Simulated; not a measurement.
**GdTl: which magnetic order is lowest**

Aim: find out whether GdTl carries moments, and which collinear order costs least.

Main program and level: unnamed code; LDA with U = 4.8 eV on Gd f; plane-wave spin-polarised DFT, collinear, default PAW files, self-consistent single point.

In doubt: warnings of the run leave room for a lower electronic state (steps 4, 5), so energies may not be the lowest and differences between runs may mislead.

### Step 1. Set-up

It takes space group Pm-3m (No. 221, cubic). Conventional cell: a = 3.814 Å, b = 3.814 Å, c = 3.814 Å, α = 90.00°, β = 90.00°, γ = 90.00°. Gd has 8 Tl at 3.30 Å nearest. Nearest to Tl lie 8 Gd at 3.30 Å. Farther neighbours are not listed.

### Step 2. Start 1: ferro +

A self-consistent run from these starting moments shows which magnetic state they lead to.

All moments start parallel, the simplest order.

Input file input.yaml:

```yaml
crystal:
  lattice:
    - [3.81356485, 0.0, 0.0]
    - [0.0, 3.81356485, 0.0]
    - [0.0, 0.0, 3.81356485]
  atoms:
    - { symbol: Gd, position: [0.0, 0.0, 0.0], spin: 7.0 }
    - { symbol: Tl, position: [0.5, 0.5, 0.5] }
magnetization:
  spin_polarized: true
kpoints:
  mp_grid: { grid: [10, 10, 10] }
hamiltonian:
  xc: lda
  hubbard: { sites: [{ species: Gd, l: f, u_eff: 4.8 }] }
scf:
  occupations: { method: fermi_dirac, width: 0.1 }
checkpoint:
  write: ground.run
  compress: false
  write_wavefunctions: false
  write_every: 100000
output:
  write_density: true
  write_potential: true
  elf: true
  volumetric_format: npy
```

On the command line:

```
$ dft run input.yaml --threads 2 --pin off --max-ram 5120MiB --backend cpu --events-out ev --progress --plain --runs-dir out
```

Numbers of over 12 decimals in the logs are rounded to 6 here.

Output:

```text
Gd: projections on atomic orbitals take those of the free atom [Kr 4d10] 4f7 5s2 5p6 5d1 6s2, of charge +0.00 (hamiltonian.pseudopotentials.projection_atoms); the dataset's partial waves leave at most 2.5e-4 of an orbital's norm unspanned inside its sphere
Tl: projections on atomic orbitals take those of the free atom [Xe 4f14] 5d10 6s2 6p1, of charge +0.00 (hamiltonian.pseudopotentials.projection_atoms); the dataset's partial waves leave at most 3.0e-5 of an orbital's norm unspanned inside its sphere
Engine: dft, aarch64-unknown-linux-gnu
Pseudopotentials: kind: paw
Pseudopotential: Gd, paw, valence charge 18, recommended cutoff 420 eV (normal), Gd.paw
Pseudopotential: Tl, paw, valence charge 13, recommended cutoff 420 eV (normal), Tl.paw
Functional definition: SPW92
  exchange = slater_x
  correlation = pw_c
Crystal: 2 atoms, lattice volume = 55.462 Å³
Basis set: ecut = 420 eV, 1045 PW (Γ)
Bands: 23, of which v1, the nominal top of the filled ones, is band 16 counted from 1 (15 counted from 0)
Symmetry: 48 space group operations
Space group: Pm-3m (ITA 221), of the structure as read, at distance tolerance 3.8e-5 Å
Magnetic group: BNS 221.92 (UNI 1594), of the structure as read, at distance tolerance 3.8e-5 Å
k-points: 56 of 1000
Non-local potential: Gd, projectors of the file, l = 0: 3, l = 1: 2, l = 2: 2, l = 3: 3
Non-local potential: Tl, projectors of the file, l = 0: 2, l = 1: 2, l = 2: 2, l = 3: 1
PAW form: soft (Blöchl's): semilocal exchange-correlation on the pseudo side does not see the compensation charge
PAW frozen core: Gd, regenerated for the run's functional, and the local potential with it (the file was generated under x = pbe(κ = 0.804, μ = 0.219515), c = pbe(β = 0.066725))
PAW frozen core: Tl, regenerated for the run's functional, and the local potential with it (the file was generated under x = pbe(κ = 0.804, μ = 0.219515), c = pbe(β = 0.066725))
PAW one-centre angular grid: Gd, 590 points (default); XC on 64 Gauss nodes
PAW one-centre angular grid: Tl, 590 points (default); XC on 64 Gauss nodes
Initial density: superposition of atomic densities (chi_scale 0.1, normalization cell)
Starting moments: Σ|m| = 7 μB on 1 of 2 sites
Initial wavefunctions: pseudopotential atomic-orbital guess
Functional: x = slater, c = lda
iter 1 solved again at ethr=2.39e-3 eV; its pass at ethr=3.10e-3 eV (dr2=7.41e-1 eV) is discarded
SCF iter   1: F=—  HF=-20273.657612 eV  |F-HF|=—  |Δ(HF+E_count)|=         —  Δρ=3.52e-2 (↑1.47e-2 ↓3.52e-2)  dr2=7.42e-1  dr2_m=2.15e-1  M=7.205 μB ∫|m|=7.228 μB  β_m=0.30  ethr=2.39e-3  ⟨swp⟩=1.0  Hψ=14410  notcnv=0
Mixer restart at iter 1: flushing history
preconditioner: auto → Kerker (q_TF=auto, 2.476 Å⁻¹)  [metal: Δε(μ)=0.044 eV  Ē_g=12.418 eV  σ=0.100 eV  W_gap=0.11  n_scr=18 (ndim 8)  ℏωp=26.9 eV  f_vac=0.000  D(μ)=1.75/eV (n_scr^D=18)]
spin=Collinear: Kerker preconditioning applied to the charge; magnetization (m = ρ↑ − ρ↓) channel mixes plain (no charge-response kernel on spin).
SCF iter   2: F=—  HF=-20273.784109 eV  |F-HF|=—  |Δ(HF+E_count)|=   1.26e-1  Δρ=2.91e-2 (↑1.12e-2 ↓2.91e-2)  dr2=4.56e-1  dr2_m=1.54e-1  M=7.242 μB ∫|m|=7.270 μB  β_m=0.50  ethr=2.39e-3  ⟨swp⟩=1.7  Hψ=2826  notcnv=0
SCF iter   3: F=—  HF=-20274.177609 eV  |F-HF|=—  |Δ(HF+E_count)|=   3.94e-1  Δρ=8.66e-3 (↑2.25e-3 ↓8.66e-3)  dr2=6.49e-2  dr2_m=8.69e-3  M=7.349 μB ∫|m|=7.389 μB  β_m=0.63  ethr=1.47e-3  ⟨swp⟩=2.7  Hψ=5772  notcnv=0
SCF iter   4: F=—  HF=-20274.185973 eV  |F-HF|=—  |Δ(HF+E_count)|=   8.36e-3  Δρ=1.57e-3 (↑1.11e-3 ↓1.57e-3)  dr2=2.32e-3  dr2_m=6.35e-5  M=7.378 μB ∫|m|=7.419 μB  β_m=0.62  ethr=2.09e-4  ⟨swp⟩=2.3  Hψ=5707  notcnv=0
SCF iter   5: F=—  HF=-20274.188648 eV  |F-HF|=—  |Δ(HF+E_count)|=   2.67e-3  Δρ=6.62e-4 (↑5.75e-4 ↓6.62e-4)  dr2=1.15e-3  dr2_m=1.90e-5  M=7.378 μB ∫|m|=7.418 μB  β_m=0.76  ethr=7.48e-6  ⟨swp⟩=2.1  Hψ=4824  notcnv=0
SCF iter   6: F=—  HF=-20274.189069 eV  |F-HF|=—  |Δ(HF+E_count)|=   4.21e-4  Δρ=3.31e-4 (↑2.30e-4 ↓3.31e-4)  dr2=2.36e-4  dr2_m=5.20e-6  M=7.380 μB ∫|m|=7.421 μB  β_m=0.87  ethr=3.69e-6  ⟨swp⟩=2.1  Hψ=3857  notcnv=0
SCF iter   7: F=—  HF=-20274.189051 eV  |F-HF|=—  |Δ(HF+E_count)|=   1.79e-5  Δρ=8.21e-5 (↑5.26e-5 ↓8.21e-5)  dr2=9.26e-6  dr2_m=5.36e-7  M=7.383 μB ∫|m|=7.423 μB  β_m=0.93  ethr=7.61e-7  ⟨swp⟩=2.0  Hψ=4258  notcnv=0
SCF iter   8: F=—  HF=-20274.189055 eV  |F-HF|=—  |Δ(HF+E_count)|=   3.58e-6  Δρ=1.51e-5 (↑1.29e-5 ↓1.51e-5)  dr2=4.33e-7  dr2_m=7.99e-9  M=7.383 μB ∫|m|=7.424 μB  β_m=0.97  ethr=2.99e-8  ⟨swp⟩=2.2  Hψ=3892  notcnv=0
SCF iter   9: F=-20274.189055 eV  HF=-20274.189055 eV  |F-HF|=5.48e-9  |Δ(HF+E_count)|=   2.28e-8  Δρ=3.19e-6 (↑1.41e-6 ↓3.19e-6)  dr2=1.14e-8  dr2_m=9.26e-10  M=7.383 μB ∫|m|=7.424 μB  ethr=3.23e-10  ⟨swp⟩=2.5  Hψ=8680  notcnv=0
SCF 1 converged in 9 iterations: F = -20274.189055 eV  dr2 = 1.14e-8
  greatest PAW one-centre occupation: 0.997 electrons in one spin orbital (limit 2), on the Gd atom at site 0 (counted from 0), in its partial waves of l = 0
SCF converged after 9 iterations
Magnetization: 7.3834 μB (19.1917 up, 11.8083 down)
Absolute magnetization: 7.4236 μB (∫|ρ↑−ρ↓|, with the PAW one-centre terms)
Spin contamination: 0.0200 ħ² per cell (⟨S²⟩ above its minimum at these occupations)
Per-site moments (μB) at R_I (Å): [(7.221926, 1.362341), (-0.011992, 1.362341)]
Free energy (F): -20274.189055 eV
Harris-Foulkes:  -20274.189055 eV  (|F-HF|=5.48e-9)
Internal energy: -20274.138582 eV  (E = F + TS)
E sigma→0 (E₀):  -20274.163818 eV
Entropy (-TS):   -0.050473 eV (-25.236 meV/atom)
Fermi energy:    12.837460 eV
--- Per-component energies (eV) ---
  E_band       = -12.816268
  E_kinetic    = 739.733147
  E_local      = -2839.766458  (includes V_loc(G=0)·N_el)
  E_nonlocal   = 612.950396
  E_hartree    = 1135.814075
  E_xc         = -460.847576
  E_vxc        = -396.537881  (∫ρ·V_xc dr)
  E_hubbard    = 0.064486  (on-site DFT+U / exact-exchange correction)
  E_vhub       = -16.719718  (the Hubbard potential's part of the band-sum identity)
  E_paw        = -16113.822585  (= ΣΔE_a)
  E_vpaw       = -384.099896  (= ΣTr[D̂ρ^β])
  E_aug_tail   = 0.000032  (compensation charges beyond the density's cutoff)
  E_ewald      = -3349.401571
  E_core_change = 1.137472  (= ΣΔE_core)
  E_smearing   = -0.050473  (= −TS)
  E_closure    = 0.000000  (closes the sum)
  Σ components = -20274.189055   (vs F -20274.189055, Δ=0.00e0)
--- Band table (eV; the first three rows and the last of 112) ---
  k-point 0 ↑: bands = [... 12 lower, 4.8332, 4.8484, 4.8484, 4.8484, 4.8603, 12.2570, 12.2570, 15.9637, ... 3 higher]
  k-point 1 ↑: bands = [... 12 lower, 4.8354, 4.8458, 4.8512, 4.8512, 4.8619, 12.1723, 12.2689, 15.0196, ... 3 higher]
  k-point 2 ↑: bands = [... 12 lower, 4.8408, 4.8508, 4.8592, 4.8592, 4.8659, 11.5613, 12.3006, 14.2152, ... 3 higher]
  k-point 55 ↓: bands = [... 12 lower, 10.4990, 14.6775, 14.6775, 14.6775, 14.7490, 14.7490, 14.7490, 14.8331, ... 3 higher]
Occupation matrices written to <dir>
```

It took 7.7 s on 2 threads of Arm Neoverse V1, shared host; peak memory 0.49 GiB.

Site moment by atom:

```tsv
atom	site moment (μB)
Gd1	7.22
Tl2	-0.01
```

The run ends ferromagnetic, with moments up to 7.22 μB.

Spin density in the ac plane at fractional y = 0.000, with atoms of Gd within 0.2 Å of it.

Ten even steps from '_' (0 e/Å³) to '@' (14 e/Å³), each cell a mean:
```
##==..__________________::++
--..______________________::
____________________________
____________________________
____________________________
____________________________
____________________________
____________________________
____________________________
____________________________
____________________________
....______________________..
**==..__________________..==
@@**..__________________--##
```
Columns run along a (3.8 Å), rows up along c (3.8 Å). Atoms in or near the plane, at fractional coordinates: Gd at (0.00, 0.00).

Valence density in the ac plane at fractional y = 0.000, with atoms of Gd within 0.2 Å of it. It is the smooth field of the valence electrons, not physical close to the nuclei.

Ten steps, logarithmic in the rise over the least value, from '_' (0 e/Å³) to '@' (13 e/Å³), each cell a mean:
```
@@@@##++::________..--++%%@@
%%%%**==..__________::==##%%
**++==::..__________..--==++
----::..______________..::--
....______________________..
____________________________
____________________________
____________________________
____________________________
::::..________________....::
++==--::____________..::==++
####++--..__________::==**##
@@%%##==::________..--++%%@@
@@@@##++::________..--**%%@@
```
Columns run along a (3.8 Å), rows up along c (3.8 Å). Atoms in or near the plane, at fractional coordinates: Gd at (0.00, 0.00).

ELF in the ac plane at fractional y = 0.000, with atoms of Gd within 0.2 Å of it. It is the smooth field of the valence electrons, not physical close to the nuclei.

Values, 14 rows by 14 columns, each cell a mean:
```
0.49 0.72 0.82 0.67 0.32 0.12 0.15 0.19 0.13 0.15 0.42 0.74 0.82 0.66
0.80 0.82 0.77 0.53 0.22 0.11 0.17 0.22 0.15 0.12 0.29 0.62 0.81 0.82
0.77 0.72 0.54 0.28 0.13 0.14 0.22 0.26 0.20 0.12 0.15 0.36 0.62 0.74
0.46 0.39 0.24 0.13 0.12 0.19 0.27 0.30 0.25 0.16 0.11 0.15 0.29 0.42
0.17 0.15 0.12 0.13 0.18 0.26 0.30 0.31 0.29 0.24 0.16 0.12 0.12 0.15
0.13 0.14 0.16 0.21 0.27 0.30 0.31 0.31 0.31 0.29 0.25 0.20 0.15 0.13
0.18 0.19 0.23 0.27 0.30 0.31 0.31 0.30 0.31 0.31 0.30 0.26 0.22 0.19
0.14 0.15 0.19 0.23 0.28 0.31 0.31 0.31 0.31 0.30 0.27 0.22 0.17 0.15
0.13 0.12 0.12 0.15 0.21 0.28 0.31 0.31 0.30 0.26 0.19 0.14 0.11 0.12
0.36 0.30 0.18 0.12 0.13 0.21 0.28 0.30 0.27 0.18 0.12 0.13 0.22 0.32
0.71 0.65 0.45 0.22 0.12 0.15 0.23 0.27 0.21 0.13 0.13 0.28 0.53 0.67
0.82 0.81 0.71 0.45 0.18 0.12 0.19 0.23 0.16 0.12 0.24 0.54 0.77 0.82
0.60 0.76 0.81 0.65 0.30 0.12 0.15 0.19 0.14 0.15 0.39 0.72 0.82 0.72
0.21 0.60 0.82 0.71 0.36 0.13 0.14 0.18 0.13 0.17 0.46 0.77 0.80 0.49
```
Columns run along a (3.8 Å), rows up along c (3.8 Å). Atoms in or near the plane, at fractional coordinates: Gd at (0.00, 0.00).

### Step 3. Run 2 (antiferro q=(0,0,1/2) +−)

Wavevectors q are in fractions of the reciprocal vectors of the first cell as typed.

Now an order with opposed moments, at the same cutoff and smearing.

The cell is doubled to 4 atoms to hold this order.

input.yaml, the sections that differ from step 2:

```yaml
crystal:
  lattice:
    - [3.81356485, 0.0, 0.0]
    - [0.0, 3.81356485, 0.0]
    - [0.0, 0.0, 7.6271297]
  atoms:
    - { symbol: Gd, position: [0.0, 0.0, 0.0], spin: 7.0 }
    - { symbol: Gd, position: [0.0, 0.0, 0.5], spin: -7.0 }
    - { symbol: Tl, position: [0.5, 0.5, 0.25] }
    - { symbol: Tl, position: [0.5, 0.5, 0.75] }
kpoints:
  mp_grid: { grid: [10, 10, 5] }
# magnetization, hamiltonian, scf, checkpoint: as in step 2
# output: removed
```

Output:

```text
[...]
Crystal: 4 atoms, lattice volume = 110.923 Å³
Basis set: ecut = 420 eV, 2153 PW (Γ)
Bands: 46, of which v1, the nominal top of the filled ones, is band 31 counted from 1 (30 counted from 0)
Symmetry: 16 space group operations
[...]
k-points: 63 of 500
[...]
Starting moments: Σ|m| = 14 μB on 2 of 4 sites
Starting magnetic order: antiferromagnet; a translation exchanges its spin sublattices: spin-degenerate at every k-point
[...]
SCF iter  10: F=-40548.408202 eV  HF=-40548.408202 eV  |F-HF|=1.16e-9  |Δ(HF+E_count)|=   3.29e-8  Δρ=9.81e-7 (↑9.81e-7 ↓9.81e-7)  dr2=3.19e-9  dr2_m=2.71e-10  M=0.000 μB ∫|m|=15.042 μB  ethr=9.21e-11  ⟨swp⟩=1.6  Hψ=8135  notcnv=0
SCF 1 converged in 10 iterations: F = -40548.408202 eV  dr2 = 3.19e-9
[...]
SCF converged after 10 iterations
Magnetization: 0.0000 μB (31.0000 up, 31.0000 down)
Absolute magnetization: 15.0447 μB (∫|ρ↑−ρ↓|, with the PAW one-centre terms)
[...]
Per-site moments (μB) at R_I (Å): [(7.262597, 1.362341), (-7.262597, 1.362341), (-1.3893515451721925e-15, 1.362341), (1.5266017511062055e-15, 1.362341)]
Free energy (F): -40548.408202 eV
[...]
Internal energy: -40548.323035 eV  (E = F + TS)
E sigma→0 (E₀):  -40548.365618 eV
Entropy (-TS):   -0.085167 eV (-21.292 meV/atom)
Fermi energy:    12.778391 eV
[...]
Occupation matrices written to <dir>
```

Wall time 17 s (2 threads); peak memory 0.81 GiB.

Site moment by atom:

```tsv
atom	site moment (μB)
Gd1	7.26
Gd2	-7.26
Tl3	0.00
Tl4	0.00
```

The run ends antiferromagnetic, with moments up to 7.26 μB, 7.52 meV an atom below the first run in free energy.

### Step 4. Run 3 (antiferro q=(1/2,1/2,1/2) +−)

A self-consistent run from these starting moments shows which magnetic state they lead to.

The cell is doubled to 4 atoms to hold this order.

This run holds the same structure in another cell (a 3.814 → 7.627 Å, b 3.814 → 5.393 Å, c 7.627 → 5.393 Å, α 90.0 → 60.0°, β 90.0 → 45.0°, γ 90.0 → 45.0°).

input.yaml, the sections that differ from step 3:

```yaml
crystal:
  lattice:
    - [7.6271297, 0.0, 0.0]
    - [3.81356485, 3.81356485, 0.0]
    - [3.81356485, 0.0, 3.81356485]
  atoms:
    - { symbol: Gd, position: [0.0, 0.0, 0.0], spin: 7.0 }
    - { symbol: Gd, position: [0.5, 0.0, 0.0], spin: -7.0 }
    - { symbol: Tl, position: [0.75, 0.5, 0.5] }
    - { symbol: Tl, position: [0.25, 0.5, 0.5] }
kpoints:
  mp_grid: { grid: [5, 10, 10] }
# magnetization, hamiltonian, scf, checkpoint: as in step 3
```

Output:

```text
[...]
Crystal: 4 atoms, lattice volume = 110.923 Å³
Basis set: ecut = 420 eV, 2109 PW (Γ)
Bands: 46, of which v1, the nominal top of the filled ones, is band 31 counted from 1 (30 counted from 0)
[... 1 set-up line as in the run before ...]
[...]
k-points: 28 of 500
[...]
Starting moments: Σ|m| = 14 μB on 2 of 4 sites
[...]
Per-site moments (μB) at R_I (Å): [(7.153324, 1.362341), (-7.153324, 1.362341), (-3.9601001048397355e-17, 1.362341), (1.0089927397388634e-16, 1.362341)]
Free energy (F): -40548.337231 eV
[...]
Internal energy: -40548.236399 eV  (E = F + TS)
E sigma→0 (E₀):  -40548.286815 eV
Entropy (-TS):   -0.100832 eV (-25.208 meV/atom)
Fermi energy:    12.787324 eV
[...]
Occupation matrices written to <dir>
[key lines of the parts left out:]
SCF converged after 10 iterations
Magnetization: 0.0000 μB (31.0000 up, 31.0000 down)
```

Run time: 8.3 s. Hardware: 2 threads; peak memory 0.62 GiB.

Site moment by atom:

```tsv
atom	site moment (μB)
Gd1	7.15
Gd2	-7.15
Tl3	0.00
Tl4	0.00
```

The run ends antiferromagnetic, with moments up to 7.15 μB, 10.2 meV an atom above the first run in free energy.

### Step 5. Start 4: antiferro q=(0,1/2,1/2) +−

This order needs a doubled cell of 4 atoms.

This run holds the same structure in another cell (a 7.627 → 3.814 Å, b 5.393 → 7.627 Å, α 60.0 → 45.0°, β 45.0 → 90.0°, γ 45.0 → 90.0°).

input.yaml, the sections that differ from step 4:

```yaml
crystal:
  lattice:
    - [3.81356485, 0.0, 0.0]
    - [0.0, 7.6271297, 0.0]
    - [0.0, 3.81356485, 3.81356485]
  atoms:
    - { symbol: Gd, position: [0.0, 0.0, 0.0], spin: 7.0 }
    - { symbol: Gd, position: [0.0, 0.5, 0.0], spin: -7.0 }
    - { symbol: Tl, position: [0.5, 0.0, 0.5] }
    - { symbol: Tl, position: [0.5, 0.5, 0.5] }
kpoints:
  mp_grid: { grid: [10, 5, 10] }
# magnetization, hamiltonian, scf, checkpoint: as in step 4
```

Output:

```text
[...]
Crystal: 4 atoms, lattice volume = 110.923 Å³
Basis set: ecut = 420 eV, 2137 PW (Γ)
Bands: 46, of which v1, the nominal top of the filled ones, is band 31 counted from 1 (30 counted from 0)
[... 1 set-up line as in the run before ...]
[...]
k-points: 72 of 500
[...]
Starting moments: Σ|m| = 14 μB on 2 of 4 sites
[...]
Per-site moments (μB) at R_I (Å): [(7.211883, 1.362341), (-7.211883, 1.362341), (-2.217864877476583e-16, 1.362341), (-1.6051974911599324e-17, 1.362341)]
Free energy (F): -40548.364520 eV
[...]
Internal energy: -40548.271488 eV  (E = F + TS)
E sigma→0 (E₀):  -40548.318004 eV
Entropy (-TS):   -0.093033 eV (-23.258 meV/atom)
Fermi energy:    12.778886 eV
[...]
Occupation matrices written to <dir>
[key lines of the parts left out:]
SCF converged after 10 iterations
Magnetization: 0.0000 μB (31.0000 up, 31.0000 down)
```

The job ended after 21 s (2 threads; peak memory 0.88 GiB; 40 s of CPU time).

The run ends antiferromagnetic, with moments up to 7.21 μB, 3.40 meV an atom above the first run in free energy.

### Step 6. Energies of the orders

Lowest of the starts tried; no proof of the ground state. Ranking, by row:

```tsv
typed order	final state	order kept	energy over the lowest (meV an atom)	energy (meV a magnetic atom)	largest moment (μB)	net moment (μB a cell)	atoms
antiferro q=(0,0,1/2) +-	antiferromagnetic	yes	0	0	7.263	0	4
ferro +	ferromagnetic	yes	7.523	15.05	7.222	7.383	2
antiferro q=(0,1/2,1/2) +-	antiferromagnetic	yes	10.92	21.84	7.212	0	4
antiferro q=(1/2,1/2,1/2) +-	antiferromagnetic	yes	17.74	35.48	7.153	0	4
```

### Step 7. Do the couplings give these energies?

Couplings from a run on the lowest state (constrained moments), the nearest shells, then any above a tenth of the largest J:

```tsv
pair	distance (Å)	mean J (meV)	range within the shell (meV)
Gd–Gd	3.81	2.83	0.93
Gd–Gd	5.39	-0.909	0.11
Gd–Gd	6.61	-0.771	0
Gd–Gd	7.63	0.331	0.062
Gd–Gd	8.53	-0.0857	0
Gd–Gd	9.34	0.0528	0.018
```

With E = −Σ J e·e over ordered pairs, summed pair by pair out to 10.79 Å, the orders cost (meV a magnetic atom):

```tsv
typed order	self-consistent	from the couplings
antiferro q=(0,0,1/2) +-	0.0	0.0
ferro +	15.0	12.4
antiferro q=(0,1/2,1/2) +-	21.8	20.5
antiferro q=(1/2,1/2,1/2) +-	35.5	29.9
```

### Step 8. Results

| Property | Result |
| --- | --- |
| lowest state found | antiferromagnetic (typed antiferro q=(0,0,1/2) +−) |
| largest site moment in that state | 7.26 μB |
| net moment a cell in that state | 0 μB |
| next state | ferromagnetic, 15.0 meV a magnetic atom higher |

**Reading.** Of the runs that finished, the antiferromagnetic state from the start «antiferro q=(0,0,1/2) +−» lies lowest, with moments up to 7.26 μB, 15 meV a magnetic atom below the next, a ferromagnetic state. The moments on Gd change by no more than 2 % between the orders, so they keep their size. A coupling run on the lowest state with moments reads a negative rotation (-8.5 meV a cell at q = (0.00, -0.50, 0.00) of its cell, a point of a coarse mesh), so another order, collinear or not, may lie lower; for orders in the ranking the self-consistent energies outweigh this reading. The couplings rank the orders as the self-consistent runs do; the largest miss is 5.60 meV, on an order at 35.5 meV. These are free energies at a smearing of 0.1 eV; extrapolated to zero width the step to the next state is 19.0 meV a magnetic atom.

**Limits.** Only free energies at a smearing of 0.1 eV are compared; with states at the Fermi level the differences shift at zero width. Only 4 distinct end states were reached, which is no proof of the ground state: further patterns and wavevectors are not in the ranking. The cell is a computed entry of a database, at its computed volume; whether it is the phase that this substance takes at low temperature was not checked, so the results belong to this structure alone. The 4f shell is half filled, so it carries no orbital moment to first order.

[Logs and program files are shortened in this print: banners, set-up blocks, solver, clock and traceback lines can be left out without a mark of their own.]

[Logs are printed without paths, hosts, clocks, repeated set-up lines and the standing remarks that a program may print on its own settings, such as how far it seeks lower states.]

[Hosts, paths, dates, database ids (printed as entryN), source tags and the programs' standing remarks are cut or masked in the printed files.]

[Where a cell is said to come from a database of computed structures, the database is the Materials Project.]
